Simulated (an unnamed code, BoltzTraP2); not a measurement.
# Strain and the band edges of CrAgS2

What does a small strain do to the gap and valleys of CrAgS2?

Program: the unnamed code. Level of theory: DFT PBEsol, scalar-relativistic, plane waves, PAW. Results are calculated unless marked as measured.

This is a report of a sequence of runs, with most program output left out.

The database entry behind the starting cell differs from later determinations by our own check (c about 0.3 % short), so it need not match the best structure at ambient conditions.

### 1. Starting point

Symmetry: R3m, No. 160, trigonal system. Conventional cell: a = 3.497 Å, b = 3.497 Å, c = 20.481 Å, α = 90.00°, β = 90.00°, γ = 120.00°. Nearest to Cr lie 6 S at 2.39 to 2.45 Å. Ag has 4 S at 2.36 to 2.71 Å nearest. S has 1 Ag at 2.36 Å and 3 Cr at 2.39 Å nearest. Nearest to S lie 3 Cr at 2.45 Å and 3 Ag at 2.71 Å. Farther neighbours and most contacts between anions are not listed.

### 2. Run at the given cell

The cell keeps its given size, so that the results do not carry the functional's error in volume. The ions relax in it.

Input file input.yaml:

```yaml
crystal:
  lattice:
    - [1.7487, 1.009612, 6.827]
    - [-1.7487, 1.009612, 6.827]
    - [0.0, -2.019225, 6.827]
  atoms:
    - { symbol: Cr, position: [1.0, 0.0, 0.0], spin: 2.93 }
    - { symbol: Ag, position: [0.844, 0.844, 0.844] }
    - { symbol: S, position: [0.7287, 0.7287, 0.7287] }
    - { symbol: S, position: [0.2659, 0.2659, 0.2659] }
kpoints:
  mp_grid: { grid: [9, 9, 9] }
hamiltonian:
  xc: pbesol
scf:
  occupations: { method: gaussian, width: 0.02 }
output:
  forces: true
  stress: true
  eigenvalues: true
  populations: true
magnetization:
  spin_polarized: true
relax:
  adjacent_minimum: "off"
  f_tol: 0.001
  max_steps: 60
```

The run is started by

```console
dft run input.yaml --threads 2 --pin off --max-ram 5120MiB --backend cpu --events-out ev --progress --plain --runs-dir out
```

It took 53 s on 2 threads of Intel Xeon 6975P-C (Granite Rapids), shared host; peak memory 0.61 GiB; 1.7 min of CPU time.

Relaxation path:

```csv
step,energy less that of the first step (eV),largest force component (eV/Å)
1,0.0000,0.5743
2,-0.0170,0.1955
3,-0.0201,0.0217
4,-0.0201,0.0070
5,-0.0201,0.0019
6,-0.0201,0.0000
```

The run keeps the 6 symmetry operations that it works with, so distortions that break them were not tested.

The atoms that moved most (Å):

```csv
atom,dx,dy,dz,length
S3,0.000,0.000,-0.037,0.037
Ag2,0.000,0.000,0.035,0.035
S4,0.000,0.000,0.019,0.019
Cr1,0.000,0.000,-0.017,0.017
```

This step gave:

| Property | Result |
| --- | --- |
| free energy | -12643.0743 eV |
| magnetization | 3.000 μB |
| absolute magnetization | 3.248 μB |
| site moments | 2.636, 0.01219, -0.05438, -0.01535 μB |
| pressure | -3.398 GPa |
| energy per atom | -3160.7686 eV |
| volume per atom | 18.08 Å³ |
| gap by spin | 0.7986, 0.8304 eV |
| VBM k | 0, 0.1111, -0.1111 |
| CBM k | 0.1111, -0.4444, -0.4444 |
| gap on the ground-state mesh | 0.6427 eV |
| direct gap on the ground-state mesh | 0.8182 eV |

The relaxation ends 5.0 meV an atom lower, with a largest force component of 2.5e-5 eV/Å.

### 3. Effective masses

The curvature is taken from levels at small steps around each extremum, in 13 directions and at two step lengths.

Input file input.yaml:

```yaml
crystal:
  lattice:
    - [1.7486999286, 1.0096122079, 6.8270000246]
    - [-1.7486999286, 1.0096122079, 6.8270000246]
    - [0.0, -2.0192249157, 6.8269999507]
  atoms:
    - { symbol: Cr, position: [0.9991690172, -0.0008309828, -0.0008309828], spin: 2.9 }
    - { symbol: Ag, position: [0.8456963876, 0.8456963876, 0.8456963876] }
    - { symbol: S, position: [0.7269089691, 0.7269089691, 0.7269089691] }
    - { symbol: S, position: [0.2668256262, 0.2668256262, 0.2668256262] }
kpoints:
  mp_grid: { grid: [9, 9, 9] }
hamiltonian:
  xc: pbesol
scf:
  occupations: { method: gaussian, width: 0.01 }
  n_extra_bands: 10
output:
  eigenvalues: true
  populations: true
  eigenstates:
    kpoints:
      - [0.249284899, -0.341407955, -0.341407955]
      - [0.251511413, -0.343634469, -0.341407955]
      - [0.250570378, -0.340122477, -0.343978912]
      - [0.257977306, -0.332715549, -0.332715549]
      - [0.251768253, -0.342073368, -0.343225897]
      - [0.249950312, -0.343891309, -0.339590014]
      - [0.257005742, -0.336835879, -0.335261496]
      - [0.244712823, -0.349128798, -0.347554415]
      [... 257 more points cut here ...]
magnetization:
  spin_polarized: true
checkpoint:
  read: start.run
  write: ck
  compress: false
  write_wavefunctions: false
  write_every: 100000
```

The job ended after 27 s (2 threads; peak memory 0.78 GiB; 52 s of CPU time).

Numbers from this step:

```
gap                             : 0.5918 eV
least direct gap at the extrema : 0.7827 eV
```

Principal masses from central differences at 0.008 and 0.03 1/Å; none where several bands meet, where no mass tensor could be fitted or where the gap at the point is too small for a parabola. Band extrema:

```csv
band,point,k1,k2,k3,valleys in the zone,degeneracy,E - E_VBM (eV),direct gap there (eV),m1 (m_e),m2 (m_e),m3 (m_e),DOS mass of one valley (m_e),conductivity mass (m_e),non-parabolicity (1/eV)
conduction,"(-0.75,-0.34,-0.34)",0.2493,-0.3414,-0.3414,6,1,0.5918,1.062,0.438,0.453,4.92,0.992,0.639,-
conduction,F,0,-0.5,-0.5,3,1,0.5993,1.2,-,-,-,-,-,-
conduction,"(0.2,0.2,0.48)",0.2008,0.2008,0.4804,6,1,0.6488,0.7827,0.268,0.405,0.477,0.373,0.362,-
valence,"(0,0.17,-0.17)",0,0.1733,-0.1733,6,1,0,1.021,0.36,1.94,2.1,1.14,0.796,-
valence,"(-0.61,-0.5,-0.39)",0.3904,-0.5,-0.3904,6,1,-0.0721,1.415,1.56,3.66,8.77,3.68,2.91,-
```

The refined gap is 0.592 eV, 51 meV under the value on the ground-state mesh, which misses an extremum.

### 4. Strained cell: uniform, +0.5 %

Uniform scaling of the cell gives the volume potentials and the stiffness against it.

The cell differs from the one that the last finished run ended in (a 7.119 → 7.155 Å, b 7.119 → 7.155 Å, c 7.119 → 7.155 Å).

Input file input.yaml:

```yaml
crystal:
  lattice:
    - [1.7574434283, 1.0146602689, 6.8611350248]
    - [-1.7574434283, 1.0146602689, 6.8611350248]
    - [0.0, -2.0293210403, 6.8611349505]
  atoms:
    - { symbol: Cr, position: [0.9991690172, -0.0008309828, -0.0008309828], spin: 2.9 }
    - { symbol: Ag, position: [0.8456963876, 0.8456963876, 0.8456963876] }
    - { symbol: S, position: [0.7269089691, 0.7269089691, 0.7269089691] }
    - { symbol: S, position: [0.2668256262, 0.2668256262, 0.2668256262] }
kpoints:
  mp_grid: { grid: [9, 9, 9] }
hamiltonian:
  xc: pbesol
scf:
  occupations: { method: gaussian, width: 0.01 }
  n_extra_bands: 7
output:
  forces: true
  stress: true
  eigenvalues: true
  populations: true
  eigenstates:
    kpoints:
      - [-0.249284899, 0.341407955, 0.341407955]
      - [0.341407955, -0.249284899, 0.341407955]
      - [0.341407955, 0.341407955, -0.249284899]
      - [0.0, 0.5, 0.5]
      - [0.5, 0.0, 0.5]
      - [0.5, 0.5, 0.0]
      - [-0.200821709, -0.200821709, -0.480354393]
      - [-0.200821709, -0.480354393, -0.200821709]
      - [-0.480354393, -0.200821709, -0.200821709]
      - [0.0, -0.173294225, 0.173294225]
      - [-0.173294225, 0.0, 0.173294225]
      - [-0.173294225, 0.173294225, 0.0]
  write_potential: true
  volumetric_format: npy
magnetization:
  spin_polarized: true
relax:
  adjacent_minimum: "off"
  f_tol: 0.002
  max_steps: 30
```

Run time: 46 s. Hardware: 2 threads; peak memory 0.62 GiB.

The steps of the relaxation:

```csv
step,energy less that of the first step (eV),largest force component (eV/Å)
1,0.0000,0.0653
2,-0.0003,0.0146
3,-0.0003,0.0021
4,-0.0003,0.0006
```

The run keeps the 6 symmetry operations that it works with, so distortions that break them were not tested.

The relaxed structure:

```
Cr Ag S
1.0
     1.75744    1.01466    6.86114
    -1.75744    1.01466    6.86114
     0.00000   -2.02932    6.86113
Cr Ag S
1 1 2
Direct
  0.99918 0.99918 0.99918
  0.84561 0.84561 0.84561
  0.72667 0.72667 0.72667
  0.26714 0.26714 0.26714
```

From the run's Fermi level; bands 1 to 45 are filled; both spin channels merged, filled and empty levels each in order. Levels at the listed points:

```csv
k1,k2,k3,band 43 (eV),band 44 (eV),band 45 (eV),band 46 (eV),band 47 (eV),band 48 (eV)
-0.2493,0.3414,0.3414,-1.521,-0.9603,-0.7832,0.3375,0.9907,1.85
0.3414,-0.2493,0.3414,-1.521,-0.9603,-0.7832,0.3375,0.9907,1.85
0.3414,0.3414,-0.2493,-1.521,-0.9603,-0.7832,0.3375,0.9907,1.85
0,0.5,0.5,-1.427,-1.072,-0.9124,0.3457,1.808,1.908
0.5,0,0.5,-1.427,-1.072,-0.9124,0.3457,1.808,1.908
0.5,0.5,0,-1.427,-1.072,-0.9124,0.3457,1.808,1.908
-0.2008,-0.2008,-0.4804,-1.407,-0.5608,-0.4459,0.3225,0.5365,1.541
-0.2008,-0.4804,-0.2008,-1.407,-0.5608,-0.4459,0.3225,0.5365,1.541
-0.4804,-0.2008,-0.2008,-1.407,-0.5608,-0.4459,0.3225,0.5365,1.541
0,-0.1733,0.1733,-1.108,-0.8669,-0.3134,0.7124,1.127,1.453
-0.1733,0,0.1733,-1.108,-0.8669,-0.3134,0.7124,1.127,1.453
-0.1733,0.1733,0,-1.108,-0.8669,-0.3134,0.7124,1.127,1.453
```

The pressure is -4.50 GPa.

From the first step to the last the energy fell by 0.000 eV, and the largest move was 0.006 Å (S4).

### 5. Strained cell: uniform, -0.5 %

The opposite sign, so that central differences cancel the even orders.

The cell differs from the one that the last finished run ended in (a 7.155 → 7.084 Å, b 7.155 → 7.084 Å, c 7.155 → 7.084 Å).

input.yaml, as its differences from that of step 4:

```diff
@@ -2,5 +2,5 @@
   lattice:
-    - [1.7574434283, 1.0146602689, 6.8611350248]
-    - [-1.7574434283, 1.0146602689, 6.8611350248]
-    - [0.0, -2.0293210403, 6.8611349505]
+    - [1.739956429, 1.0045641468, 6.7928650245]
+    - [-1.739956429, 1.0045641468, 6.7928650245]
+    - [0.0, -2.0091287912, 6.792864951]
   atoms:
```

Run time: 49 s. Hardware: 2 threads; peak memory 0.66 GiB; 94 s of CPU time.

Step by step:

```csv
step,energy less that of the first step (eV),largest force component (eV/Å)
1,0.0000,0.0679
2,-0.0003,0.0157
3,-0.0003,0.0021
4,-0.0003,0.0000
```

The run keeps the 6 symmetry operations that it works with, so distortions that break them were not tested.

Final coordinates:

```cif
data_structure
_symmetry_space_group_name_H-M 'P 1'
_symmetry_Int_Tables_number 1
_cell_length_a 7.0838
_cell_length_b 7.0838
_cell_length_c 7.0838
_cell_angle_alpha 28.438
_cell_angle_beta 28.438
_cell_angle_gamma 28.438
_cell_volume 71.24
loop_
_atom_site_label
_atom_site_type_symbol
_atom_site_fract_x
_atom_site_fract_y
_atom_site_fract_z
_atom_site_occupancy
Cr1 Cr 0.99915 0.99915 0.99915 1
Ag2 Ag 0.84578 0.84578 0.84578 1
S3 S 0.72714 0.72714 0.72714 1
S4 S 0.26653 0.26653 0.26653 1
```

From the run's Fermi level; bands 1 to 45 are filled; both spin channels merged, filled and empty levels each in order. Levels at the listed points:

```csv
k1,k2,k3,band 43 (eV),band 44 (eV),band 45 (eV),band 46 (eV),band 47 (eV),band 48 (eV)
-0.2493,0.3414,0.3414,-1.528,-0.9155,-0.7265,0.2756,1.092,1.893
0.3414,-0.2493,0.3414,-1.528,-0.9155,-0.7265,0.2756,1.092,1.893
0.3414,0.3414,-0.2493,-1.528,-0.9155,-0.7265,0.2756,1.092,1.893
0,0.5,0.5,-1.431,-1.028,-0.8573,0.2827,1.927,1.931
0.5,0,0.5,-1.431,-1.028,-0.8573,0.2827,1.927,1.931
0.5,0.5,0,-1.431,-1.028,-0.8573,0.2827,1.927,1.931
-0.2008,-0.2008,-0.4804,-1.392,-0.5048,-0.3905,0.4067,0.4927,1.603
-0.2008,-0.4804,-0.2008,-1.392,-0.5048,-0.3905,0.4067,0.4927,1.603
-0.4804,-0.2008,-0.2008,-1.392,-0.5048,-0.3905,0.4067,0.4927,1.603
0,-0.1733,0.1733,-1.089,-0.8171,-0.2552,0.7602,1.099,1.558
-0.1733,0,0.1733,-1.089,-0.8171,-0.2552,0.7602,1.099,1.558
-0.1733,0.1733,0,-1.089,-0.8171,-0.2552,0.7602,1.099,1.558
```

The pressure is -2.20 GPa.

From the first step to the last the energy fell by 0.000 eV, and the largest move was 0.006 Å (S4).

### 6. Strained cell: along x, +0.5 %

A stretch along x gives the potentials and stresses for that axis.

input.yaml, as its differences from that of step 5:

```diff
@@ -2,5 +2,5 @@
   lattice:
-    - [1.739956429, 1.0045641468, 6.7928650245]
-    - [-1.739956429, 1.0045641468, 6.7928650245]
-    - [0.0, -2.0091287912, 6.792864951]
+    - [1.7574434283, 1.0096122079, 6.8270000246]
+    - [-1.7574434283, 1.0096122079, 6.8270000246]
+    - [0.0, -2.0192249157, 6.8269999507]
   atoms:
```

Wall time 2.1 min (2 threads); peak memory 0.95 GiB.

Relaxation path:

```csv
step,energy less that of the first step (eV),largest force component (eV/Å)
1,0.0000,0.0302
2,-0.0001,0.0102
3,-0.0001,0.0013
4,-0.0001,0.0011
5,-0.0001,0.0006
```

Forces are held to the 2 operations that the run works with; a distortion that breaks them can't arise in this run.

The relaxed structure:

```
Cr Ag S
1.0
     1.75744    1.00961    6.82700
    -1.75744    1.00961    6.82700
     0.00000   -2.01922    6.82700
Cr Ag S
1 1 2
Direct
  0.99885 0.99885 0.99978
  0.84669 0.84669 0.84388
  0.72603 0.72603 0.72836
  0.26704 0.26704 0.26659
```

From the run's Fermi level; bands 1 to 45 are filled; both spin channels merged, filled and empty levels each in order. Levels at the listed points:

```csv
k1,k2,k3,band 43 (eV),band 44 (eV),band 45 (eV),band 46 (eV),band 47 (eV),band 48 (eV)
-0.2493,0.3414,0.3414,-1.528,-0.9548,-0.7762,0.3146,1.015,1.858
0.3414,-0.2493,0.3414,-1.528,-0.9548,-0.7762,0.3146,1.015,1.858
0.3414,0.3414,-0.2493,-1.517,-0.9553,-0.766,0.3253,1.03,1.863
0,0.5,0.5,-1.431,-1.069,-0.9079,0.3216,1.834,1.902
0.5,0,0.5,-1.431,-1.069,-0.9079,0.3216,1.834,1.902
0.5,0.5,0,-1.423,-1.064,-0.8979,0.3328,1.85,1.908
-0.2008,-0.2008,-0.4804,-1.395,-0.5588,-0.4232,0.3523,0.5303,1.561
-0.2008,-0.4804,-0.2008,-1.405,-0.5478,-0.4344,0.3454,0.5193,1.561
-0.4804,-0.2008,-0.2008,-1.405,-0.5478,-0.4344,0.3454,0.5193,1.561
0,-0.1733,0.1733,-1.097,-0.8531,-0.3017,0.7218,1.121,1.486
-0.1733,0,0.1733,-1.097,-0.8531,-0.3017,0.7218,1.121,1.486
-0.1733,0.1733,0,-1.101,-0.8665,-0.2951,0.7265,1.119,1.468
```

### 7. Strained cell: along x, -0.5 %

input.yaml, as its differences from that of step 6:

```diff
@@ -2,4 +2,4 @@
   lattice:
-    - [1.7574434283, 1.0096122079, 6.8270000246]
-    - [-1.7574434283, 1.0096122079, 6.8270000246]
+    - [1.739956429, 1.0096122079, 6.8270000246]
+    - [-1.739956429, 1.0096122079, 6.8270000246]
     - [0.0, -2.0192249157, 6.8269999507]
```

Wall time 2.5 min (2 threads); peak memory 1 GiB; 4.7 min of CPU time.

Relaxation path:

```csv
step,energy less that of the first step (eV),largest force component (eV/Å)
1,0.0000,0.0313
2,-0.0001,0.0107
3,-0.0001,0.0011
4,-0.0001,0.0011
5,-0.0001,0.0010
6,-0.0001,0.0006
```

Forces are held to the 2 operations that the run works with; a distortion that breaks them can't arise in this run.

Final coordinates:

```cif
data_structure
_symmetry_space_group_name_H-M 'P 1'
_symmetry_Int_Tables_number 1
_cell_length_a 7.1172
_cell_length_b 7.1172
_cell_length_c 7.1194
_cell_angle_alpha 28.406
_cell_angle_beta 28.406
_cell_angle_gamma 28.301
_cell_volume 71.96
loop_
_atom_site_label
_atom_site_type_symbol
_atom_site_fract_x
_atom_site_fract_y
_atom_site_fract_z
_atom_site_occupancy
Cr1 Cr 0.99945 0.99945 0.99865 1
Ag2 Ag 0.84483 0.84483 0.84725 1
S3 S 0.72776 0.72776 0.72552 1
S4 S 0.26656 0.26656 0.26718 1
```

From the run's Fermi level; bands 1 to 45 are filled; both spin channels merged, filled and empty levels each in order. Levels at the listed points:

```csv
k1,k2,k3,band 43 (eV),band 44 (eV),band 45 (eV),band 46 (eV),band 47 (eV),band 48 (eV)
-0.2493,0.3414,0.3414,-1.523,-0.9244,-0.7352,0.2976,1.064,1.881
0.3414,-0.2493,0.3414,-1.523,-0.9244,-0.7352,0.2976,1.064,1.881
0.3414,0.3414,-0.2493,-1.535,-0.9228,-0.7465,0.2861,1.049,1.878
0,0.5,0.5,-1.429,-1.036,-0.8626,0.3056,1.899,1.928
0.5,0,0.5,-1.429,-1.036,-0.8626,0.3056,1.899,1.928
0.5,0.5,0,-1.438,-1.038,-0.8744,0.2935,1.885,1.925
-0.2008,-0.2008,-0.4804,-1.407,-0.509,-0.416,0.3738,0.4975,1.579
-0.2008,-0.4804,-0.2008,-1.393,-0.5208,-0.4048,0.3804,0.5092,1.579
-0.4804,-0.2008,-0.2008,-1.393,-0.5208,-0.4048,0.3804,0.5092,1.579
0,-0.1733,0.1733,-1.103,-0.8339,-0.2697,0.7483,1.103,1.521
-0.1733,0,0.1733,-1.103,-0.8339,-0.2697,0.7483,1.103,1.521
-0.1733,0.1733,0,-1.099,-0.8202,-0.2764,0.744,1.105,1.539
```

### 8. Strained cell: along z, +0.5 %

A stretch along z gives the potentials and stresses for that axis.

The cell differs from the one that the last finished run ended in (a 7.117 → 7.152 Å, b 7.117 → 7.152 Å, c 7.119 → 7.152 Å).

input.yaml, as its differences from that of step 7:

```diff
@@ -2,5 +2,5 @@
   lattice:
-    - [1.739956429, 1.0096122079, 6.8270000246]
-    - [-1.739956429, 1.0096122079, 6.8270000246]
-    - [0.0, -2.0192249157, 6.8269999507]
+    - [1.7486999286, 1.0096122079, 6.8611350248]
+    - [-1.7486999286, 1.0096122079, 6.8611350248]
+    - [0.0, -2.0192249157, 6.8611349505]
   atoms:
```

The job ended after 47 s (2 threads; peak memory 0.6 GiB).

From the run's Fermi level; bands 1 to 45 are filled; both spin channels merged, filled and empty levels each in order. Levels at the listed points:

```csv
k1,k2,k3,band 43 (eV),band 44 (eV),band 45 (eV),band 46 (eV),band 47 (eV),band 48 (eV)
-0.2493,0.3414,0.3414,-1.529,-0.9345,-0.7547,0.3088,1.024,1.865
0.3414,-0.2493,0.3414,-1.529,-0.9345,-0.7547,0.3088,1.024,1.865
0.3414,0.3414,-0.2493,-1.529,-0.9345,-0.7547,0.3088,1.024,1.865
0,0.5,0.5,-1.436,-1.047,-0.8798,0.3176,1.857,1.925
0.5,0,0.5,-1.436,-1.047,-0.8798,0.3176,1.857,1.925
0.5,0.5,0,-1.436,-1.047,-0.8798,0.3176,1.857,1.925
-0.2008,-0.2008,-0.4804,-1.405,-0.5314,-0.429,0.3476,0.5143,1.553
-0.2008,-0.4804,-0.2008,-1.405,-0.5314,-0.429,0.3476,0.5143,1.553
-0.4804,-0.2008,-0.2008,-1.405,-0.5314,-0.429,0.3476,0.5143,1.553
0,-0.1733,0.1733,-1.116,-0.8441,-0.2911,0.7308,1.105,1.495
-0.1733,0,0.1733,-1.116,-0.8441,-0.2911,0.7308,1.105,1.495
-0.1733,0.1733,0,-1.116,-0.8441,-0.2911,0.7308,1.105,1.495
```

(Part 1 of 2 ends here.)

[Launcher and loader lines and one remark on files are left out of these logs.]

[Logs are printed without paths, hosts, clocks, repeated set-up lines and the standing remarks that a program may print on its own settings, such as how far it seeks lower states.]

[Hosts, paths, dates, database ids (printed as entryN), source tags and the programs' standing remarks are cut or masked in the printed files.]
